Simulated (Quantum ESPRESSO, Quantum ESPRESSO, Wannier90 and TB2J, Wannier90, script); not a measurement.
# TB2J couplings of NiPt against self-consistent energies

Aim: exchange couplings of NiPt from a Wannier model, and a test of them on the energies of other orders.

Method: PBE, plane waves, collinear spins, in Quantum ESPRESSO, Wannier90 and TB2J.

**1. The starting structure**

It takes space group R-3m (No. 166, trigonal). The conventional cell has a = 2.707 Å, b = 2.707 Å, c = 12.689 Å, α = 90.00°, β = 90.00°, γ = 120.00°. Ni has 6 Pt at 2.63 Å and 6 Ni at 2.71 Å nearest. Pt has 6 Ni at 2.63 Å and 6 Pt at 2.71 Å nearest. Farther neighbours are not listed.

The cell is taken from the Materials Project. The cell comes from a database of computed structures and need not be a phase that has been made.

**2. Collinear state**

Isotropic couplings come from the two spin channels of a collinear state, so this run has no spin–orbit coupling. It also sets the energy scale for the windows.

Starting order: parallel moments.

scf.in

```
&control
  calculation = 'scf', prefix = 'w', outdir = './tmp', pseudo_dir = './pseudo'
/
&system
  ibrav = 0, nat = 2, ntyp = 2
  ecutwfc = 83
  occupations = 'smearing', smearing = 'fd', degauss = 0.003675
  nbnd = 29
  nspin = 2
  starting_magnetization(1) = 0.083
/
&electrons
  conv_thr = 1e-09, mixing_beta = 0.1, mixing_mode = 'TF', electron_maxstep = 100
/
CELL_PARAMETERS angstrom
 1.35359984 0.78150123 4.22964535
 -1.35359984 0.78150123 4.22964535
 0.00000000 -1.56300247 4.22964535
ATOMIC_SPECIES
 Ni 1.0 Ni.upf
 Pt 1.0 Pt.upf
ATOMIC_POSITIONS crystal
 Ni 0.00000000 0.00000000 0.00000000
 Pt 0.50000000 0.50000000 0.50000000
K_POINTS automatic
 9 9 9 0 0 0
```

On the command line:

```bash
$ OMP_NUM_THREADS=1 mpirun -n 4 pw.x -nk 4 -in scf.in > scf.out
```

The log of the run:

```text
[excerpt: banner, timings and solver notes left out]
Program PWSCF v.7.5 starts
     bravais-lattice index     =            0
     lattice parameter (alat)  =       8.5212  a.u.
     unit-cell volume          =     181.1639 (a.u.)^3
     number of atoms/cell      =            2
     number of atomic types    =            2
     number of electrons       =        36.00
     number of Kohn-Sham states=           29
     kinetic-energy cutoff     =      83.0000  Ry
     charge density cutoff     =     332.0000  Ry
     scf convergence threshold =      1.0E-09
     mixing beta               =       0.1000
     number of iterations used =            8  TF        mixing
     Exchange-correlation= PBE
                           (   1   4   3   4   0   0   0)
     celldm(1)=   8.521151  celldm(2)=   0.000000  celldm(3)=   0.000000
     celldm(4)=   0.000000  celldm(5)=   0.000000  celldm(6)=   0.000000
     crystal axes: (cart. coord. in units of alat)
               a(1) = (   0.300186   0.173313   0.938004 )
               a(2) = (  -0.300186   0.173313   0.938004 )
               a(3) = (   0.000000  -0.346625   0.938004 )
     reciprocal axes: (cart. coord. in units 2 pi/alat)
               b(1) = (  1.665632  0.961653  0.355365 )
               b(2) = ( -1.665632  0.961653  0.355365 )
               b(3) = (  0.000000 -1.923306  0.355365 )
     PseudoPot. # 1 for Ni read from file:
     ./pseudo/Ni.upf
     Pseudo is Norm-conserving + core correction, Zval = 18.0
     Generated using ONCVPSP code by D. R. Hamann
     PseudoPot. # 2 for Pt read from file:
     ./pseudo/Pt.upf
     Pseudo is Norm-conserving + core correction, Zval = 18.0
     Generated using ONCVPSP code by D. R. Hamann
     atomic species   valence    mass     pseudopotential
     Ni               18.00     1.00000     Ni( 1.00)
     Pt               18.00     1.00000     Pt( 1.00)
     Starting magnetic structure
     atomic species   magnetization
     Ni              0.083
     Pt              0.000
     12 Sym. Ops., with inversion, found
   Cartesian axes
     site n.     atom                  positions (alat units)
         1        Ni     tau(   1) = (   0.0000000   0.0000000   0.0000000  )
         2        Pt     tau(   2) = (   0.0000000  -0.0000000   1.4070055  )
     number of k points=    85  Fermi-Dirac smearing, width (Ry)=  0.0037
[... cut ...]
     total energy              =    -596.77361673 Ry
     estimated scf accuracy    <          8.5E-09 Ry
     total magnetization       =     0.97 Bohr mag/cell
     absolute magnetization    =     1.09 Bohr mag/cell
     iteration # 18     ecut=    83.00 Ry     beta= 0.10
     total energy              =    -596.77361673 Ry
     estimated scf accuracy    <          1.4E-09 Ry
     total magnetization       =     0.97 Bohr mag/cell
     absolute magnetization    =     1.09 Bohr mag/cell
     iteration # 19     ecut=    83.00 Ry     beta= 0.10
     total energy              =    -596.77361673 Ry
     estimated scf accuracy    <          1.0E-09 Ry
     total magnetization       =     0.97 Bohr mag/cell
     absolute magnetization    =     1.09 Bohr mag/cell
     iteration # 20     ecut=    83.00 Ry     beta= 0.10
     Magnetic moment per site  (integrated on atomic sphere of radius R)
     atom   1 (R=0.241)  charge= 16.9083  magn=  0.8109
     atom   2 (R=0.241)  charge= 15.6104  magn=  0.2127
     End of self-consistent calculation
     Number of k-points >= 100: set verbosity='high' to print the bands.
     the Fermi energy is    20.7313 ev
!    total energy              =    -596.77361673 Ry
     estimated scf accuracy    <          7.6E-11 Ry
     smearing contrib. (-TS)   =      -0.00166508 Ry
     internal energy E=F+TS    =    -596.77195165 Ry
     The total energy is F=E-TS. E is the sum of the following terms:
     one-electron contribution =    -227.36756974 Ry
     hartree contribution      =     137.65775774 Ry
     xc contribution           =     -90.42613130 Ry
     ewald contribution        =    -416.63600835 Ry
     total magnetization       =     0.97 Bohr mag/cell
     absolute magnetization    =     1.09 Bohr mag/cell
     convergence has been achieved in  20 iterations
     XML data file, charge density, pseudopotentials, collected wavefunctions
     Called by init_run:
     Called by electrons:
     Called by c_bands:
     Called by *egterg:
     Called by h_psi:
                                        0.00s GPU  (    2216 calls)
     General routines
     Parallel routines
=------------------------------------------------------------------------------=
   JOB DONE.
=------------------------------------------------------------------------------=
=------------------------------------------------------------------------------=
   JOB DONE.
=------------------------------------------------------------------------------=
```

Run time: 2.5 min. Hardware: 4 MPI ranks of Arm Neoverse V2, shared host; 9.9 min of CPU time.

This step gave:

```yaml
fermi_energy: 20.73 eV
magnetization: 0.97 μB
absolute_magnetization: 1.09 μB
```

Spin moment in the sphere by atom:

```
atom  spin moment in the sphere (μB)
 Ni1                           0.811
 Pt2                           0.213
```

The run ends ferromagnetic, in the typed pattern.

**3. Non-self-consistent run**

This interface needs every point of a uniform mesh, without symmetry, and many empty states for the outer window.

nscf.in

```
&control
  calculation = 'nscf', prefix = 'w', outdir = './tmp', pseudo_dir = './pseudo', verbosity = 'low'
/
&system
  ibrav = 0, nat = 2, ntyp = 2
  ecutwfc = 83
  occupations = 'smearing', smearing = 'fd', degauss = 0.003675
  nbnd = 46
  nspin = 2
  starting_magnetization(1) = 0.083
  nosym = .true., noinv = .true.
/
&electrons
  conv_thr = 1e-09, mixing_beta = 0.1, mixing_mode = 'TF', electron_maxstep = 100, diago_full_acc = .true.
/
CELL_PARAMETERS angstrom
 1.35359984 0.78150123 4.22964535
 -1.35359984 0.78150123 4.22964535
 0.00000000 -1.56300247 4.22964535
ATOMIC_SPECIES
 Ni 1.0 Ni.upf
 Pt 1.0 Pt.upf
ATOMIC_POSITIONS crystal
 Ni 0.00000000 0.00000000 0.00000000
 Pt 0.50000000 0.50000000 0.50000000
K_POINTS crystal
216
 0.0000000000 0.0000000000 0.0000000000 0.00462963
 0.0000000000 0.0000000000 0.1666666667 0.00462963
 0.0000000000 0.0000000000 0.3333333333 0.00462963
 ... (the rest of the uniform mesh)
```

On the command line:

```bash
$ OMP_NUM_THREADS=1 mpirun -n 4 pw.x -nk 4 -in nscf.in > nscf.out
```

The log of the run:

```text
[excerpt: banner, timings and solver notes left out]
[banner, memory and clock lines left out]
     bravais-lattice index     =            0
     lattice parameter (alat)  =       8.5212  a.u.
     unit-cell volume          =     181.1639 (a.u.)^3
     number of atoms/cell      =            2
     number of atomic types    =            2
     number of electrons       =        36.00
     number of Kohn-Sham states=           46
     kinetic-energy cutoff     =      83.0000  Ry
     charge density cutoff     =     332.0000  Ry
[...]
new r_m :   0.2406 (alat units)  2.0499 (a.u.) for type    2
     The potential is recalculated from file :
     ./tmp/w.save/charge-density
     Starting wfcs are   20 randomized atomic wfcs +   26 random wfcs
     Band Structure Calculation
     End of band structure calculation
     Number of k-points >= 100: set verbosity='high' to print the bands.
     the Fermi energy is    20.6854 ev
     (compare with:    20.7313 eV, computed in scf)
     XML data file, pseudopotentials, collected wavefunctions
                                        0.00s GPU  (    3852 calls)
                                        0.00s GPU  (    3852 calls)
```

Wall time 3.8 min (4 MPI ranks); 15 min of CPU time.

**4. The interface to Wannier90, spin up**

Overlaps and projections are written for Wannier90; the same call with spin_component = 'down' serves the other channel.

pw2wan.in

```
&inputpp
  outdir = './tmp', prefix = 'w', seedname = 'w_up'
  write_mmn = .true., write_amn = .true., spin_component = 'up'
/
```

On the command line:

```bash
$ OMP_NUM_THREADS=1 mpirun -n 4 pw2wannier90.x -in pw2wan.in > pw2wannier90_up.out
```

The log of the run:

```text
[excerpt: banner, timings and solver notes left out]
[banner, memory and clock lines left out]
     Reading nscf_save data
     ./tmp/w.save/
     IMPORTANT: XC functional enforced from input :
     Exchange-correlation= PBE
                           (   1   4   3   4   0   0   0)
     Any further DFT definition will be discarded
     Please, verify this is what you really want
     Reading collected, re-writing distributed wavefunctions
      Spin CASE ( up )
  Wannier mode is: standalone
  -----------------
  *** Reading nnkp
  -----------------
[...]
0.000000    0.000000    0.000000  1  2  1    1.000000
[... cut ...]
  Reading data about k-point neighbours
  All neighbours are found
  Opening pp-files
  *** Compute  A projections
  Number of local k points =      432
     431     432
  AMN calculated
  ---------------
  *** Compute  M
  ---------------
  Number of local k points =      432
     431     432
  MMN calculated
  *** Orbital terms are not computed
  *** SHC terms are not computed
  ----------------
  *** Write bands
  ----------------
  *** Plot info is not printed
  *** Parity info is not printed
  ------------
  *** Stop pp
  ------------
     Internal routines:
     Internal routines:
```

Elapsed: 33 s, on 4 MPI ranks; 2.2 min of CPU time.

**5. Wannier90, spin up**

The subspace is chosen for smoothness across the zone with the frozen states kept; with no localisation steps the functions are the projections of the trial orbitals on that subspace.

w_up.win

```
num_wann = 18
num_bands = 38
exclude_bands = 1-8
dis_win_max = 68.17
dis_froz_max = 23.73
dis_num_iter = 100
dis_conv_tol = 1e-7
dis_mix_ratio = 0.8
num_iter = 0
conv_tol = 1e-6
conv_window = 4
num_print_cycles = 50
guiding_centres = true
write_hr = true
write_xyz = true
begin projections
f=0.000000,0.000000,0.000000:s;p;d
f=0.500000,0.500000,0.500000:s;p;d
end projections
begin unit_cell_cart
ang
 1.35359984 0.78150123 4.22964535
 -1.35359984 0.78150123 4.22964535
 0.00000000 -1.56300247 4.22964535
end unit_cell_cart
begin atoms_frac
Ni 0.00000000 0.00000000 0.00000000
Pt 0.50000000 0.50000000 0.50000000
end atoms_frac
mp_grid = 6 6 6
begin kpoints
 0.0000000000 0.0000000000 0.0000000000
 0.0000000000 0.0000000000 0.1666666667
 0.0000000000 0.0000000000 0.3333333333
 ... (the rest of the uniform mesh)
end kpoints
```

On the command line:

```bash
$ OMP_NUM_THREADS=1 mpirun -n 4 wannier90.x w_up > wannier90_up.out
```

The log of the run:

```text
[excerpt: banners, tables of k-points and intermediate centres left out]
                                    SYSTEM
                                    ------
                              Lattice Vectors (Ang)
                    a_1     1.353600   0.781501   4.229645
                    a_2    -1.353600   0.781501   4.229645
                    a_3     0.000000  -1.563002   4.229645
                   Unit Cell Volume:      26.84573  (Ang^3)
                        Reciprocal-Space Vectors (Ang^-1)
                    b_1     2.320917   1.339982   0.495170
[...]
 All done: wannier90 exiting
```

Read from the output:

| Quantity | Value |
| --- | --- |
| gauge-invariant spread | 11.41 Å² |
| diagonal spread | 0 Å² |
| off-diagonal spread | 9.043 Å² |
| total spread | 20.45 Å² |

Interpolated by postw90 (geninterp) along a path through the zone, the model misses the run's bands near the Fermi energy by 6 meV r.m.s. (46 meV at most).

**6. Wannier90, spin down**

w_dn.win is the same file as w_up.win; the overlaps are those of the other spin channel.

On the command line:

```bash
$ OMP_NUM_THREADS=1 mpirun -n 4 wannier90.x w_dn > wannier90_dn.out
```

The log of the run:

```text
[excerpt: banners, tables of k-points and intermediate centres left out]
                                    SYSTEM
                                    ------
                              Lattice Vectors (Ang)
                    a_1     1.353600   0.781501   4.229645
                    a_2    -1.353600   0.781501   4.229645
                    a_3     0.000000  -1.563002   4.229645
                   Unit Cell Volume:      26.84573  (Ang^3)
                        Reciprocal-Space Vectors (Ang^-1)
                    b_1     2.320917   1.339982   0.495170
[...]
 All done: wannier90 exiting
```

This step gave:

```
gauge-invariant spread : 11.47 Å²
diagonal spread        : 0 Å²
off-diagonal spread    : 9.090 Å²
total spread           : 20.56 Å²
```

Interpolated by postw90 (geninterp) along a path through the zone, the model misses the run's bands near the Fermi energy by 3.8 meV r.m.s. (26 meV at most).

(Continued in part 2 of 2.)

[Logs and program files are shortened in this print: banners, set-up blocks, solver, clock and traceback lines can be left out without a mark of their own.]

[Logs are printed without paths, hosts, clocks, repeated set-up lines and the standing remarks that a program may print on its own settings, such as how far it seeks lower states.]

[Hosts, paths, dates, database ids (printed as entryN), source tags and the programs' standing remarks are cut or masked in the printed files.]

[Where a cell is said to come from a database of computed structures, the database is the Materials Project.]

[Lattice constants of own cells that a recipe calls measured were typed without a cited source.]
